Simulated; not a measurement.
# Si3N4 (P6_3/m): V_N (site 2), q = +3, part 2 of 2

Wanted: the geometry of V_N (site 2) at charge +3 in Si3N4 (P6_3/m), and the states that it brings. We take a cell of 126 host atoms with 1 N taken out.

Plane-wave PAW DFT, PBEsol; relaxation and single points of a defect supercell at fixed charge in a uniform background.

So far: Set-up; Relaxing the atoms, PBEsol.

### 3. Levels and charges at this geometry

Level of this step: plane-wave PAW DFT, PBEsol; single point of a charged defect supercell on the structure relaxed with PBEsol; PAW set soft_1.

The relaxed structure is kept and the sampling changed to a 2×2×2 shifted mesh. This run also reports how far each state near the gap is spread, and the spin density at the nuclei.

The sampling is now a 2×2×2 shifted mesh.

File qp3_M2.point/input.yaml:

```yaml
crystal:
  checkpoint: "../qp3_M2.relax.run"
  host: checkpoint
total_charge: 3
basis:
  ecutwfc: 420
  xc_grid: 2
hamiltonian:
  xc: pbesol
  pseudopotentials: { kind: paw, paw: { folder: soft_1 }, xc_functional: pbe }
kpoints:
  mp_grid: { grid: [2, 2, 2], shift: [0.5, 0.5, 0.5] }
magnetization:
  spin_polarized: true
  initial_magnetization: 2
  spin_locking: { lock_magnetization: hard }
scf:
  occupations: { method: fermi_dirac, width: 0.01 }
  max_iter: 100
output:
  forces: true
  eigenvalues: true
  charged_corrections:
    epsilon: [4.29, 4.29, 4.37]
    static_epsilon: [8.29, 8.29, 8.25]
    defect_position: [0.333333, 0.333333, 0.583333]
  eigenstates: { localisation: true }
  populations: true
  efg: {}
checkpoint:
  read: "../qp3_M2.relax.run"
  write: "../qp3_M2.point.run"
  compress: false
  write_wavefunctions: false
  write_every: 100000
```

On the command line:

```sh
> dft run input.yaml --threads 8 --pin off --max-ram 22609MiB --backend cpu --events-out ev --progress --plain --runs-dir out
```

Numbers of over 12 decimals in the logs are rounded to 6 here.

Log:

```text
[...]
crystal.checkpoint: the structure is that of <dir>, a `relax` run, at its step 8: its result, under pbesol at a charge of 3 e; 125 atoms read, 0 with a starting moment; crystal.structure_sha256 for this input is
[...]
Crystal: 125 atoms, lattice volume = 1318.628 Å³
Basis set: ecut = 420 eV, 25805 PW (Γ), exchange–correlation on 180×180×120 points (8 copies of the dense FFT grid, shifted against one another)
Bands: 410, of which v1, the nominal top of the filled ones, is band 284 counted from 1 (283 counted from 0)
Symmetry: 1 space group operations
[...]
k-points: 4 of 8 (time reversal used)
[...]
Stability of the state it starts from, as read at its close in the collinear treatment: not read negative (Ritz values of 1 − χ₀K, real part plus size of imaginary part, from 1.2 to 1.3, by its mixing steps under no symmetry); [...]
Starting moments: Σ|m| = 2 μB on 125 of 125 sites; this step starts from the density that it was given
[...]
iter 1 solved again at ethr=1.65e-6 eV; its pass at ethr=3.10e-3 eV (dr2=9.40e-3 eV) is discarded
[...]
SCF iter  10: F=-60606.484531 eV  HF=-60606.484531 eV  |F-HF|=4.60e-9  |Δ(HF+E_count)|=   1.31e-8  Δρ=4.98e-7 (↑3.03e-7 ↓4.98e-7)  dr2=1.17e-8  dr2_m=4.50e-10  M=2.000 μB ∫|m|=2.161 μB  ethr=5.07e-12  ⟨swp⟩=3.1  Hψ=7137  notcnv=0
SCF 1 converged in 10 iterations: F = -60606.484531 eV  dr2 = 1.17e-8
[...]
SCF converged after 10 iterations
[...]
Magnetization: 2.0000 μB (285.0000 up, 283.0000 down)
Absolute magnetization: 2.1629 μB (∫|ρ↑−ρ↓|, with the PAW one-centre terms)
[...]
Per-site moments (μB) at R_I (Å): [(-0.000425856, 0.716954), (-0.000217466, 0.714937), (-0.000381874, 0.716765), [... 122 left out ...]
Free energy (F): -60606.484531 eV
[...]
Internal energy: -60606.481536 eV  (E = F + TS)
E sigma→0 (E₀):  -60606.483034 eV
Entropy (-TS):   -0.002994 eV (-0.024 meV/atom)
Fermi energy:    7.811304 (↑ 9.281389, ↓ 7.759074) eV
[...]
--- Forces (eV/Å), atoms counted from 1 ---
  atom   1  Si    -0.01097050    -0.04448032     0.00398479
  atom   2  Si    -0.00328320    -0.01651213     0.01419229
  [... 41 atoms left out ...]
  atom  44  Si    -0.00588625    -0.01081655    -0.00628383
  [... 7 atoms left out ...]
  atom  52  Si    -0.00911993    -0.02319724     0.00772098
  [... 3 atoms left out ...]
  atom  56  Si    -0.00189400     0.00000300     0.00195595
  [... 9 atoms left out ...]
  atom  66  N      0.00658042     0.00908695    -0.00558796
  [... 3 atoms left out ...]
  atom  70  N      0.00225065    -0.01790633    -0.00350940
  [... 2 atoms left out ...]
  atom  73  N     -0.00622036     0.00259145    -0.00084553
  [... 1 atom left out ...]
  atom  75  N      0.00224836     0.00483268     0.00330560
  [... 2 atoms left out ...]
  atom  78  N      0.00147774     0.00290909    -0.00021120
  [... 3 atoms left out ...]
  atom  82  N      0.00257413    -0.02075213     0.00002249
  [... 29 atoms left out ...]
  atom 112  N      0.00512164    -0.00622618     0.00109620
  [... 13 atoms left out ...]
  max |Σ_I F_I| component: 1.14e-5 eV/Å
--- PAW observables at the nuclei: V_zz in 10²¹ V/m², potentials from the cell's mean, atoms counted from 1 ---
  [... 86 lines on atoms farther from the defect left out ...]
  atom  44  Si V_zz =    +3.869103   η = 0.1924   by run symmetry: allowed
            electrostatic potential = -1358.908786 V   contact ρ = 12822.542677 e/Å³   contact ρ_s (e/Å³): all electrons -0.009795, valence -0.009608
  [... 14 lines on atoms farther from the defect left out ...]
  atom  52  Si V_zz =    +3.752629   η = 0.1998   by run symmetry: allowed
[...]
atom  56  Si V_zz =    +3.892623   η = 0.2005   by run symmetry: allowed
[...]
atom  66  N  V_zz =    -4.468306   η = 0.2081   by run symmetry: allowed
[...]
atom  70  N  V_zz =    -4.743556   η = 0.2842   by run symmetry: allowed
[...]
atom  73  N  V_zz =    -4.739641   η = 0.2827   by run symmetry: allowed
[...]
atom  75  N  V_zz =    -4.464119   η = 0.2068   by run symmetry: allowed
[...]
atom  78  N  V_zz =    -4.717654   η = 0.2852   by run symmetry: allowed
[...]
atom  82  N  V_zz =    -4.482325   η = 0.2031   by run symmetry: allowed
[...]
atom 112  N  V_zz =    -4.740056   η = 0.2852   by run symmetry: allowed
[...]
F Makov-Payne    = n/a  (the rows are of the electrons' constant alone; dft place-levels tells what screens the charge)
[...]
--- Band table (eV; the first three rows and the last of 8) ---
[...]
[... further k-points left out ...]
--- Löwdin populations: 125 sites ---
  site symbol       q [e]    m [muB]
     0     Si      2.6284    -0.0037
     1     Si      2.6271    -0.0018
  [... 41 atoms left out ...]
    43     Si      2.8624    -0.0004
  [... 7 atoms left out ...]
    51     Si      2.8666    -0.0008
  [... 3 atoms left out ...]
    55     Si      2.8619    -0.0004
  [... 9 atoms left out ...]
    65      N      5.8573     0.0193
  [... 3 atoms left out ...]
    69      N      5.8683     0.0130
  [... 2 atoms left out ...]
    72      N      5.8679     0.0135
  [... 1 atom left out ...]
    74      N      5.8569     0.0204
  [... 2 atoms left out ...]
    77      N      5.8673     0.0154
  [... 3 atoms left out ...]
    81      N      5.8576     0.0186
  [... 29 atoms left out ...]
   111      N      5.8683     0.0130
  [... 13 atoms left out ...]
  spilling = 0.013999 (of n_electrons = 568.000000)
```

Wall time 5.1 min (8 threads of Arm Neoverse V2, shared host); peak memory 16 GiB.

Under PBEsol at a 2×2×2 shifted mesh the largest force component on this structure is 0.06 eV/Å.

From eigenstates.tsv, first k-point; energies on the run's zero. The participation number counts the atoms that a state is spread over, of 125; bands count from 0.

| spin | band | energy (eV) | occupation | participation | largest share on | share |
| --- | --- | --- | --- | --- | --- | --- |
| down | 277 | 7.490 | 1.00 | 22.0 | N19 | 0.09 |
| down | 278 | 7.524 | 1.00 | 46.1 | N62 | 0.05 |
| down | 279 | 7.533 | 1.00 | 42.8 | N63 | 0.07 |
| down | 280 | 7.578 | 1.00 | 58.1 | N22 | 0.04 |
| down | 281 | 7.648 | 1.00 | 21.1 | N24 | 0.12 |
| down | 282 | 7.735 | 0.92 | 27.1 | N62 | 0.07 |
| down | 283 | 7.783 | 0.09 | 74.7 | N104 | 0.02 |
| down | 284 | 7.835 | 0.00 | 44.0 | N62 | 0.05 |
| down | 285 | 10.736 | 0.00 | 7.6 | Si56 | 0.27 |
| down | 286 | 10.762 | 0.00 | 7.6 | Si52 | 0.29 |
| down | 287 | 12.467 | 0.00 | 20.5 | Si44 | 0.11 |
| up | 279 | 7.472 | 1.00 | 52.9 | N103 | 0.05 |
| up | 280 | 7.505 | 1.00 | 59.6 | N22 | 0.03 |
| up | 281 | 7.565 | 1.00 | 23.2 | N24 | 0.11 |
| up | 282 | 7.630 | 1.00 | 29.9 | N105 | 0.06 |
| up | 283 | 7.710 | 1.00 | 77.0 | N68 | 0.02 |
| up | 284 | 7.737 | 1.00 | 52.3 | N61 | 0.04 |
| up | 285 | 10.726 | 0.00 | 7.6 | Si56 | 0.27 |
| up | 286 | 10.752 | 0.00 | 7.6 | Si52 | 0.29 |
| up | 287 | 12.460 | 0.00 | 20.5 | Si44 | 0.11 |
| up | 288 | 12.653 | 0.00 | 105.0 | Si44 | 0.02 |
| up | 289 | 12.679 | 0.00 | 103.2 | Si4 | 0.02 |

Löwdin populations of the atoms near the centre, and their excess over far atoms of the same element, which can also hold differences between inequivalent host sites (the log counts sites from 0):

```
atom  distance from the centre (Å)  electrons  excess
Si52                          1.71      2.867   0.238
Si56                          1.71      2.862   0.233
Si44                          1.72      2.862   0.234
 N82                          2.74      5.858  -0.021
 N75                          2.74      5.857  -0.022
 N66                          2.75      5.857  -0.022
 N70                          2.81      5.868  -0.011
 N73                          2.81      5.868  -0.011
```

The largest moments in the atoms' spheres: N104 0.05, N21 0.05, N61 0.05, N62 0.04, N19 0.04, N102 0.04 μB.

Isotropic hyperfine couplings from the contact spin densities (Fermi contact term with core polarisation, no dipolar part), the largest:

| atom | isotope | distance from the centre (Å) | contact spin density (e/Å³) | A (MHz) |
| --- | --- | --- | --- | --- |
| Si98 | 29Si | 6.97 | -0.0416 | 2.7 |
| Si94 | 29Si | 6.96 | -0.0414 | 2.7 |
| Si15 | 29Si | 6.96 | -0.0413 | 2.7 |
| Si11 | 29Si | 6.96 | -0.0412 | 2.7 |
| Si12 | 29Si | 6.72 | -0.0406 | 2.7 |
| Si54 | 29Si | 6.06 | -0.0405 | 2.7 |
| Si95 | 29Si | 6.72 | -0.0404 | 2.7 |
| Si1 | 29Si | 6.72 | -0.0403 | 2.7 |
| Si43 | 29Si | 6.06 | -0.0402 | 2.6 |
| Si13 | 29Si | 6.72 | -0.0402 | 2.6 |

### 4. A variation

The first relaxation is repeated from another random start, with a change in its input.

File qp3_M2.try0/input.yaml:

```yaml
crystal:
  lattice:
    - [11.43668588, 6.60297367, 0.0]
    - [-11.43668588, 6.60297367, 0.0]
    - [0.0, 0.0, 2.91025578]
  atoms:
    - { symbol: Si, position: [0.01950046, 0.80655545, 0.75] }
    - { symbol: Si, position: [0.3528338, 0.47322211, 0.75] }
    - { symbol: Si, position: [0.68616713, 0.13988878, 0.75] }
    - { symbol: Si, position: [0.21294502, 0.01950046, 0.25] }
    - { symbol: Si, position: [0.54627835, 0.68616713, 0.25] }
    - { symbol: Si, position: [0.87961168, 0.3528338, 0.25] }
    - { symbol: Si, position: [0.13988878, 0.45372165, 0.25] }
    - { symbol: Si, position: [0.47322211, 0.12038832, 0.25] }
    - { symbol: Si, position: [0.80655545, 0.78705498, 0.25] }
    - { symbol: Si, position: [0.19344455, 0.21294502, 0.75] }
    - { symbol: Si, position: [0.52677789, 0.87961168, 0.75] }
    - { symbol: Si, position: [0.86011122, 0.54627835, 0.75] }
    - { symbol: Si, position: [0.12038832, 0.6471662, 0.75] }
    - { symbol: Si, position: [0.45372165, 0.31383287, 0.75] }
    - { symbol: Si, position: [0.78705498, 0.98049954, 0.75] }
    - { symbol: Si, position: [0.31383287, 0.86011122, 0.25] }
    - { symbol: Si, position: [0.6471662, 0.52677789, 0.25] }
    - { symbol: Si, position: [0.98049954, 0.19344455, 0.25] }
    - { symbol: "N", position: [0.0, 0.66666667, 0.75] }
    - { symbol: "N", position: [0.33333333, 0.33333333, 0.75] }
    - { symbol: "N", position: [0.66666667, 0.0, 0.75] }
    - { symbol: "N", position: [0.0, 0.33333333, 0.25] }
    - { symbol: "N", position: [0.33333333, 0.0, 0.25] }
    - { symbol: "N", position: [0.66666667, 0.66666667, 0.25] }
    - { symbol: "N", position: [0.21345843, 0.45653274, 0.75] }
    - { symbol: "N", position: [0.54679176, 0.12319941, 0.75] }
    - { symbol: "N", position: [0.8801251, 0.78986608, 0.75] }
    - { symbol: "N", position: [0.09025902, 0.8801251, 0.25] }
    - { symbol: "N", position: [0.42359235, 0.54679176, 0.25] }
    - { symbol: "N", position: [0.75692569, 0.21345843, 0.25] }
    - { symbol: "N", position: [0.12319941, 0.57640765, 0.25] }
    - { symbol: "N", position: [0.45653274, 0.24307431, 0.25] }
    - { symbol: "N", position: [0.78986608, 0.90974098, 0.25] }
    - { symbol: "N", position: [0.21013392, 0.09025902, 0.75] }
    - { symbol: "N", position: [0.54346726, 0.75692569, 0.75] }
    - { symbol: "N", position: [0.87680059, 0.42359235, 0.75] }
    - { symbol: "N", position: [0.1198749, 0.21013392, 0.25] }
    - { symbol: "N", position: [0.45320824, 0.87680059, 0.25] }
    - { symbol: "N", position: [0.78654157, 0.54346726, 0.25] }
    - { symbol: "N", position: [0.24307431, 0.78654157, 0.75] }
    - { symbol: "N", position: [0.57640765, 0.45320824, 0.75] }
    - { symbol: "N", position: [0.90974098, 0.1198749, 0.75] }
  supercell: [1, 1, 3]
  defects: [{ vacancy: 61 }]
total_charge: 3
basis:
  ecutwfc: 420
  xc_grid: 2
hamiltonian:
  xc: pbesol
  pseudopotentials: { kind: paw, paw: { folder: soft_1 }, xc_functional: pbe }
kpoints:
  mp_grid: { grid: [1, 1, 1], shift: [0.25, 0.25, 0.25] }
magnetization:
  spin_polarized: true
  initial_magnetization: 2
scf:
  occupations: { method: fermi_dirac, width: 0.01 }
  max_iter: 100
output:
  forces: true
  charged_corrections:
    epsilon: [4.29, 4.29, 4.37]
    static_epsilon: [8.29, 8.29, 8.25]
    defect_position: [0.333333, 0.333333, 0.583333]
relax:
  f_tol: 0.02
  max_steps: 40
  random_displacement: { amplitude: 0.05, seed: 10077 }
```

Log:

```text
[...]
Crystal: 125 atoms, lattice volume = 1318.628 Å³
Basis set: ecut = 420 eV, 25805 PW (Γ), exchange–correlation on 180×180×120 points (8 copies of the dense FFT grid, shifted against one another)
Bands: 410, of which v1, the nominal top of the filled ones, is band 284 counted from 1 (283 counted from 0)
Symmetry: 1 space group operations
k-points: 1
[...]
Starting moments: Σ|m| = 2 μB on 125 of 125 sites
[...]
SCF iter   1: F=—  HF=-60703.570689 eV  |F-HF|=—  |Δ(HF+E_count)|=         —  Δρ=7.63e-2 (↑7.63e-2 ↓7.62e-2)  dr2=3.28e2  dr2_m=1.92e-1  M=2.000 μB ∫|m|=2.020 μB  β_m=1.00  ethr=3.10e-3  ⟨swp⟩=6.0  Hψ=3402  notcnv=0  defer=196
[...]
SCF iter   8: F=—  HF=-60601.863046 eV  |F-HF|=—  |Δ(HF+E_count)|=   4.54e-3  Δρ=1.15e-3 (↑1.07e-3 ↓1.15e-3)  dr2=6.10e-2  dr2_m=4.64e-3  M=0.575 μB ∫|m|=0.881 μB  β_m=0.30  ethr=3.45e-5  ⟨swp⟩=4.0  Hψ=913  notcnv=0  defer=238
[...]
spin-set hold released at iteration 8 (site moments contracting): the magnetisation degrees of freedom join the quasi-Newton model from the next iteration; the mixer history was flushed
SCF iter   9: F=—  HF=-60601.871862 eV  |F-HF|=—  |Δ(HF+E_count)|=   8.82e-3  Δρ=1.16e-3 (↑7.26e-4 ↓1.16e-3)  dr2=7.40e-2  dr2_m=2.43e-3  M=0.890 μB ∫|m|=1.071 μB  β_m=0.29  ethr=1.07e-5  ⟨swp⟩=3.5  Hψ=828  notcnv=0  defer=238
[...]
SCF iter  24: F=-60601.890734 eV  HF=-60601.890735 eV  |F-HF|=4.17e-7  |Δ(HF+E_count)|=   1.34e-7  Δρ=2.96e-6 (↑2.66e-6 ↓2.96e-6)  dr2=5.34e-7  dr2_m=3.14e-8  M=0.274 μB ∫|m|=1.173 μB  ethr=7.81e-11  ⟨swp⟩=2.5  Hψ=1396  notcnv=0
SCF 1 converged in 24 iterations: F = -60601.890734 eV  dr2 = 5.34e-7
[...]
relax step   1: F+E_penalty+E_count = -60601.89073409 eV  Δ(F+E_penalty+E_count) = +0.000e0 eV  max|allowed force component| = 2.788e0 eV/Å  Δτ_max = 0.0000 Å  (24 SCF iters, dr2 threshold 1.00e-5 eV, accepted)
[...]
relax step   2: F+E_penalty+E_count = -60604.70092398 eV  Δ(F+E_penalty+E_count) = -2.810e0 eV  max|allowed force component| = 1.652e0 eV/Å  Δτ_max = 0.0469 Å  (14 SCF iters, dr2 threshold 1.00e-4 eV, accepted)
[...]
relax step   5: F+E_penalty+E_count = -60606.37569324 eV  Δ(F+E_penalty+E_count) = -3.479e-3 eV  max|allowed force component| = 4.430e-2 eV/Å  Δτ_max = 0.0071 Å  (11 SCF iters, dr2 threshold 4.05e-7 eV, accepted)
[...]
relax step   6: F+E_penalty+E_count = -60606.37640743 eV  Δ(F+E_penalty+E_count) = -7.142e-4 eV  max|allowed force component| = 1.900e-2 eV/Å  Δτ_max = 0.0114 Å  (11 SCF iters, accepted)
NSCF: frozen V_eff on 1 k-points
[...]
SCF converged after 11 iterations
Magnetization: 1.8409 μB (284.9204 up, 283.0796 down)
Absolute magnetization: 1.9850 μB (∫|ρ↑−ρ↓|, with the PAW one-centre terms)
[...]
Per-site moments (μB) at R_I (Å): [(-0.000314543, 0.717078), (-0.000154587, 0.714988), (-0.000312202, 0.716667), [... 122 left out ...]
Free energy (F): -60606.376407 eV
[...]
Internal energy: -60606.367970 eV  (E = F + TS)
E sigma→0 (E₀):  -60606.372189 eV
Entropy (-TS):   -0.008437 eV (-0.067 meV/atom)
Fermi energy:    7.757172 eV
[...]
--- Forces (eV/Å), atoms counted from 1 ---
  atom   1  Si     0.00382995     0.00874149    -0.00085240
  atom   2  Si     0.00524087    -0.01413165    -0.01372963
  [... 41 atoms left out ...]
  atom  44  Si    -0.00984520    -0.00935635    -0.00050470
  [... 7 atoms left out ...]
  atom  52  Si     0.01663541     0.01088033    -0.00000634
  [... 3 atoms left out ...]
  atom  56  Si     0.00651800    -0.01900295     0.00129042
  [... 9 atoms left out ...]
  atom  66  N      0.00893327     0.00686438    -0.00037391
  [... 3 atoms left out ...]
  atom  70  N      0.00230537    -0.00331682     0.00448995
  [... 4 atoms left out ...]
  atom  75  N      0.00966699    -0.00785898    -0.00065306
  [... 2 atoms left out ...]
  atom  78  N     -0.00851312    -0.00640055    -0.00028234
  [... 3 atoms left out ...]
  atom  82  N     -0.00347694     0.00084946    -0.00044313
[...]
atom 112  N      0.00264207    -0.00228028    -0.00348917
[...]
atom 120  N     -0.00788146    -0.00564179     0.00000759
[...]
max |Σ_I F_I| component: 2.49e-5 eV/Å
[...]
--- Band table (eV) ---
[...]
--- The result so far, ahead of a search for a lower minimum behind the relaxation; the run's own can be another ---
--- Relaxed structure (6 steps of the walk, 6 accepted, 0 SCFs on fresh bases) ---
  F+E_penalty+E_count = -60606.37640743 eV   max|allowed force component| = 1.900e-2 eV/Å
  atoms:
    - { symbol: Si, position: [0.019353, 0.806713, 0.250719] }
    - { symbol: Si, position: [0.352140, 0.472761, 0.249934] }
[...]
- { symbol: Si, position: [0.353166, 0.471715, 0.583723] }
[...]
- { symbol: Si, position: [0.195160, 0.214813, 0.583631] }
[...]
- { symbol: Si, position: [0.452460, 0.313376, 0.583626] }
[...]
- { symbol: N, position: [0.213949, 0.453596, 0.583713] }
[...]
- { symbol: N, position: [0.423642, 0.543399, 0.417760] }
[...]
- { symbol: N, position: [0.212861, 0.093482, 0.583600] }
[...]
- { symbol: N, position: [0.123485, 0.213621, 0.417652] }
    [... 3 atoms left out ...]
    - { symbol: N, position: [0.573425, 0.452496, 0.583657] }
    [... 29 atoms left out ...]
    - { symbol: N, position: [0.423619, 0.543407, 0.749670] }
    [... 7 atoms left out ...]
    - { symbol: N, position: [0.123507, 0.213635, 0.749640] }
    [... 130 atoms left out ...]
```

Run time: 7.5 min. Hardware: 8 threads; peak memory 5.2 GiB.

The change under test: free moment. Keys that steer the run, such as step limits, occupations and the start, can differ too, as the input shows.

The steps of the relaxation:

| step | energy less that of the first step (eV) | largest force component (eV/Å) |
| --- | --- | --- |
| 1 | 0.0000 | 2.7881 |
| 2 | -2.8102 | 1.6517 |
| 3 | -4.4562 | 0.2632 |
| 4 | -4.4815 | 0.0805 |
| 5 | -4.4850 | 0.0443 |
| 6 | -4.4857 | 0.0190 |

The atoms that moved most (Å, from the sites as typed, ahead of the random displacement, the mean shift of all atoms taken out):

```
atom      dx      dy      dz  length
 N20   0.001   0.002   0.049   0.049
N103   0.001   0.002  -0.049   0.049
N120  -0.001   0.047  -0.006   0.048
 N78  -0.001   0.047   0.006   0.047
 N70   0.037  -0.022   0.007   0.043
 N73  -0.036  -0.022   0.005   0.043
N112   0.036  -0.022  -0.006   0.043
N115  -0.036  -0.022  -0.006   0.043
```

With the change (free moment) the relaxation ends 0.002 eV below the first, level with it.

From the caveats of place-levels on the PBEsol run of this state at a 2×2×2 shifted mesh, each cut to its opening words:

- charge +3 (2 μB): it parts from the run at its places by a charge that spreads by about 1.8 Å along one vector (1.5 Å or more is wide), by the spins about the atoms, where the [...]
- charge +3 (2 μB): its alignment with the host at atomic sites is doubtful: the mean over the far sites moves by +0.1216 eV from their farther parts to their nearer, more than [...]
- charge +3 (2 μB): its moments are held at its close (magnetization.spin_locking), by a field of 0.041 eV a Bohr magneton, and its energy and levels are of the state that this [...]

The relaxation ends 36 meV an atom lower than the displaced start, with a largest force component of 0.019 eV/Å.

### 5. Results

```yaml
charge: +3
total_moment: 2.00 μB, locked in the input
energy_over_the_lowest_state_of_this_charge_uncorrected: 0.06 eV
energy_gained_in_the_first_finished_relaxation_of_this_state_as_set_up: 4.77 eV, from the randomly displaced start
largest_displacement_from_the_ideal_sites: 0.05 Å
atoms_nearest_to_the_centre: Si 1.71, Si 1.71, Si 1.72, N 2.74, N 2.74, N 2.75 Å
states_at_the_filling_edge: filled in part
largest_moment_in_an_atom_s_sphere: 0.05 μB on N104; 2 others come within a tenth of that
```

At charge +3 the cell relaxes by 4.77 eV from its start (a figure that depends in part on that start) in its first finished relaxation; after the last one (PBEsol) atoms stand up to 0.05 Å from the ideal sites. place-levels (PBEsol) holds charge +3 at 0 μB (lowest) and 2 μB (0.04 eV over the lowest), and puts (+3/+2) at 0.00 eV (with band filling) above the valence top, with a gap of 4.19 eV. Another run of this charge, with another spin or start, lies 0.06 eV lower under PBEsol at a 2×2×2 shifted mesh, a margin that sampling or further relaxation can turn. The energy fell by 4.769 eV from the randomly displaced start; against the sites as typed, N20 ends farthest off, by 0.05 Å, once the mean shift is taken out. Under PBEsol at a 2×2×2 shifted mesh, some levels at the filling edge are filled in part, under a smearing of 0.01 eV. Under PBEsol the spin or a carrier reads as spread out; as far as it is, those hyperfine couplings shrink as the cell grows and aren't those of a centre alone. With the change (free moment) the relaxation ends 0.002 eV below the first, level with it. Limits: the images are only 8.7 Å apart; PBEsol makes the gap too small and tends to spread out bound carriers.

[Logs are printed without paths, hosts, clocks, repeated set-up lines and the standing remarks that a program may print on its own settings, such as how far it seeks lower states.]

[Hosts, paths, dates, database ids (printed as entryN), source tags and the programs' standing remarks are cut or masked in the printed files.]

[A defect's name tells the site on which it was built; relaxed atoms can leave that site.]

[For some hosts the program warned that the k-mesh of the response run may be too coarse for force constants and the static dielectric constant; such warnings are not shown here.]
